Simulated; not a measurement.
# Angle-resolved view of the (100) face of bcc Mo (10-atom slab), part 3 of 3

Aim: the bands that angle-resolved photoemission would see on the (100) face of bcc Mo (10-atom slab), and the vacuum level.

DFT, PBEsol, plane-wave PAW, default files, scalar-relativistic.

So far, work function, upper face (eV): step 2 (relaxing the atoms) 3.96.

## (3) Layer-resolved bands, DOS and potential (continued)

Maxima picked by a test of local sharpness, so broad peaks and shoulders can be missing; peaks within 0.45 eV of a curve's cut are left out. Valence peaks, by row:

```
photon energy (eV)  binding energy (eV)  height (% of the maximum within 13 eV)  main shell  its share (%)
              21.2                 2.95                                     100       Mo 4d          99.95
              21.2                  1.7                                   80.68       Mo 4d          99.89
              21.2                  0.5                                   61.36       Mo 4d           99.9
                60                 2.95                                     100       Mo 4d          99.51
                60                  1.7                                   81.61       Mo 4d          98.84
                60                 0.45                                   71.45       Mo 4d          99.17
               400                    3                                     100       Mo 4d          99.51
               400                  1.7                                   81.19       Mo 4d          98.83
               400                  0.5                                   61.36       Mo 4d          99.05
              1487                    3                                     100       Mo 4d          98.78
              1487                  1.7                                   81.98       Mo 4d          97.06
              1487                  0.5                                   59.95       Mo 4d          97.55
              9252                  3.9                                   91.88       Mo 4d           63.1
              9252                  3.1                                     100       Mo 4d          83.23
              9252                  1.6                                   98.17       Mo 4d          68.98
              9252                  0.5                                   66.93       Mo 4d          74.45
```

The planar mean, electrostatic potential oscillates, so the rows of the table below give means over windows of 1.56 Å about each position, cut where the curve ends. Its maxima inside the range that stand out by 2 % of the span (Å: eV): 7.4: -13.0, 8.9: -8.26, 10.5: -9.54, 12.0: -8.90, 13.6: -8.86, 15.1: -8.90, 16.7: -9.54, 18.2: -8.26, 19.8: -13.0. Its minima: 6.8: -16.3, 8.1: -16.6, 9.8: -16.2, 11.2: -16.3, 12.7: -16.2, 14.4: -16.2, 16.0: -16.3, 17.4: -16.2, 19.1: -16.6, 20.4: -16.3.

From the Fermi level. Table of planar mean, electrostatic potential by z; means over each step:

```
z (Å)  planar mean, electrostatic potential (eV)
 0.78                                       3.98
 2.34                                       3.97
 3.90                                       3.87
 5.46                                      0.223
 7.02                                      -14.1
 8.58                                      -12.5
10.14                                      -13.0
11.70                                      -12.7
13.26                                      -12.7
14.82                                      -12.7
16.38                                      -13.0
17.94                                      -12.4
19.50                                      -14.7
21.06                                      -6.86
22.62                                       3.52
24.18                                       3.96
25.74                                       3.97
```

Shapes are the site's partial DOS without matrix elements, which overweights lines from ligand s bands. The intensity, Mo L-beta2 by emission energy less the core level's binding energy, zero at the Fermi level; read off at these points:

emission energy less the core level's binding energy (eV), intensity, Mo L-beta2 (% of the unpolarised maximum) and a bar:
```
    -8.88        4.9 
    -8.57        5.5 
    -8.28        6.2 
    -8.07        6.8 #
    -7.78        7.7 #
    -7.47        8.9 #
    -7.17       10.4 ##
    -6.97       11.7 ##
    -6.67       14.0 ###
    -6.38       17.1 ####
    -6.08       21.2 #####
    -5.78       26.9 #######
    -5.58       31.6 ########
    -5.28       40.2 ###########
    -4.97       50.2 ##############
    -4.67       60.5 ##################
    -4.38       70.2 #####################
    -4.17       76.0 ######################
    -3.88       83.9 #########################
    -3.58       90.7 ###########################
    -3.27       96.3 #############################
    -3.08       98.8 ##############################
    -2.77      100.0 ##############################
    -2.48       98.6 ##############################
    -2.17       95.7 #############################
    -1.88       91.9 ###########################
    -1.68       88.6 ##########################
    -1.38       82.5 ########################
    -1.07       75.4 ######################
    -0.78       68.3 ####################
    -0.47       60.5 ##################
    -0.28       54.5 ################
     0.03       44.4 ############
     0.33       34.7 #########
     0.62       26.7 #######
     0.82       22.6 ######
     1.12       17.9 ####
     1.43       14.5 ###
```

Sums over each group's atoms; left-over states aren't shared out by site. Site centres, by row:

```
       group  element  shell  occupied states  centre of occupied part (eV)  centre up to the window's top (eV)
     layer 1       Mo     5s           0.7484                        -2.665                               -2.28
     layer 1       Mo     4d            5.215                        -1.894                                -1.6
     layer 2       Mo     5s            0.679                        -3.736                              -3.508
     layer 2       Mo     4d            5.128                        -2.811                              -2.572
     layer 3       Mo     5s           0.6684                        -3.908                              -3.708
     layer 3       Mo     4d            5.132                         -2.77                              -2.484
      middle       Mo     5s            1.379                        -3.828                              -3.698
      middle       Mo     4d             10.3                        -2.785                              -2.467
other layers       Mo     5s            3.464                        -3.569                              -3.332
other layers       Mo     4d            25.79                        -2.594                              -2.321
```

Shapes are the site's partial DOS without matrix elements, which overweights lines from ligand s bands. Emission peaks, by row:

```
      line  energy (eV)  height (%)
Mo L-beta2         -2.8         100
```

The spectra weight each projected shell by its atomic cross section (Dirac–Hartree–Slater) and angular factor, for unpolarised light with the analyser at 54.7° from the beam. Broadening, on top of any smearing of the DOS itself: a Gaussian of 0.45 eV and a Lorentzian of 0.1 eV plus 0.03 times the binding energy (full widths), Fermi edge at 77 K. Each atom is damped by exp[−depth/(λ cos θ)], θ = 0° from the normal, λ from the universal curve. Curves are cut 10 eV under the photon energy, above any shell that the free atom's threshold puts out of reach, or at the lower edge of the window: 8.9 eV at 21.2 eV, 8.9 eV at 60 eV, 8.9 eV at 400 eV, 8.9 eV at 1486.7 eV and 8.9 eV at 9251.7 eV. A star in tables and legends marks shells that hold the states left over by the projection (1.2 % of the filled ones), a stand-in for orbitals that the files don't project on. Dipole terms alone, which is rough above 3 keV; no background, satellites or final-state effects.

How the area divides among the shells (%):

```
shell  21.2 eV  60 eV  400 eV  1486.7 eV  9251.7 eV
Mo 5s      0.1    1.3     1.3        3.3       33.7
Mo 4d     99.9   98.6    98.6       96.4       65.3
```

Regions along c: top from 18.3 to 24.4 Å, middle from 11.4 to 15.7 Å.

States with weight above 0.08 nearest the zero at M of the zone, within the window kept, -7.0 to 1.0 eV (levels that the program groups as degenerate share a row):

```
E (eV)  weight, total  weight, top  weight, middle
 -3.27           2.00         0.17            0.50
 -3.14           2.00         0.33            0.36
 -2.97           2.00         0.36            0.67
 -2.80           2.00         0.42            0.61
 -2.33           2.00         0.59            0.35
 -2.31           2.00         0.66            0.18
 -1.91           2.00         0.67            0.34
 -1.30           2.00         0.53            0.49
 -0.39           2.00         0.39            0.46
  0.71           2.00         0.28            0.83
```

States with weight above 0.08 nearest the zero at Γ of the zone, within the window kept, -7.0 to 1.0 eV (levels that the program groups as degenerate share a row):

```
E (eV)  weight, total  weight, top  weight, middle
 -0.81           1.00         0.26            0.40
 -0.61           1.00         0.18            0.21
 -0.47           2.00         0.65            0.34
 -0.27           1.00         0.18            0.23
 -0.02           1.00         0.49            0.00
 -0.02           1.00         0.49            0.00
 -0.01           2.00         0.57            0.43
  0.45           1.00         0.27            0.34
  0.53           1.00         0.10            0.30
  0.74           2.00         0.49            0.51
```

States with weight above 0.08 nearest the zero at X of the zone, within the window kept, -7.0 to 1.0 eV (levels that the program groups as degenerate share a row):

```
E (eV)  weight, total  weight, top  weight, middle
 -2.66           2.00         0.21            0.75
 -2.36           2.00         0.53            0.65
 -2.29           2.00         0.42            0.21
 -1.56           2.00         0.43            0.54
 -1.40           2.00         0.53            0.63
 -0.62           2.00         0.36            0.47
 -0.44           2.00         0.45            0.45
 -0.06           2.00         0.24            0.79
  0.49           2.00         0.42            0.64
  0.79           2.00         0.40            0.53
```

The largest force component on a free atom is 0.076 eV/Å, so the geometry isn't quite at rest for these settings. At the Fermi level the DOS is 9.05 states/eV a cell, and on the broadened curves Mo 4d holds 87 % of the total there.

## (4) Results

| Item | Value |
| --- | --- |
| work function | 3.98 eV |
| Mo 4d centre of the filled part above −10 eV, from the plotted curve, middle | -2.76 eV |
| Mo 4d centre of the filled part above −10 eV, from the plotted curve, layer 1 | -1.85 eV |
| Mo 4d centre of the filled part above −10 eV, from the plotted curve, layer 3 | -2.74 eV |

The Fermi level of the (100) face of bcc Mo (10-atom slab) lies 3.98 eV below the vacuum. Only the strongest levels a point were stored, too few to count surface states. In the main run, from 1486.7 eV towards hard X-rays the Mo 5s share grows by 30 points, as its cross section falls more slowly with photon energy than those of the shells it gains on. Small or evenly spaced maxima in the DOS and spectra can be ripples of the k-mesh or the slab's few quantum-well levels. The slab's own atoms span 13.7 Å, so bulk bands appear as a few quantum-well levels, and states of the two faces can mix.

Wall times of the underlying runs (PBEsol, Mo, 10 atoms, cutoff 420 eV), all on 4 threads of Arm Neoverse V1, shared host:

| run | k-mesh | wall time |
| --- | --- | --- |
| relaxation of atoms | 10×10×1 | 38 s |
| SCF, states at listed k-points, fields at the nuclei and DOS | 12×12×1 | 32 s |

[Logs are printed without paths, hosts, clocks, repeated set-up lines and the standing remarks that a program may print on its own settings, such as how far it seeks lower states.]

[Hosts, paths, dates, database ids (printed as entryN), source tags and the programs' standing remarks are cut or masked in the printed files.]

[Maps of the electrostatic potential energy from the program leave out the sawtooth potential of an applied field or a dipole correction, so their vacuum need not be flat; work functions include it.]
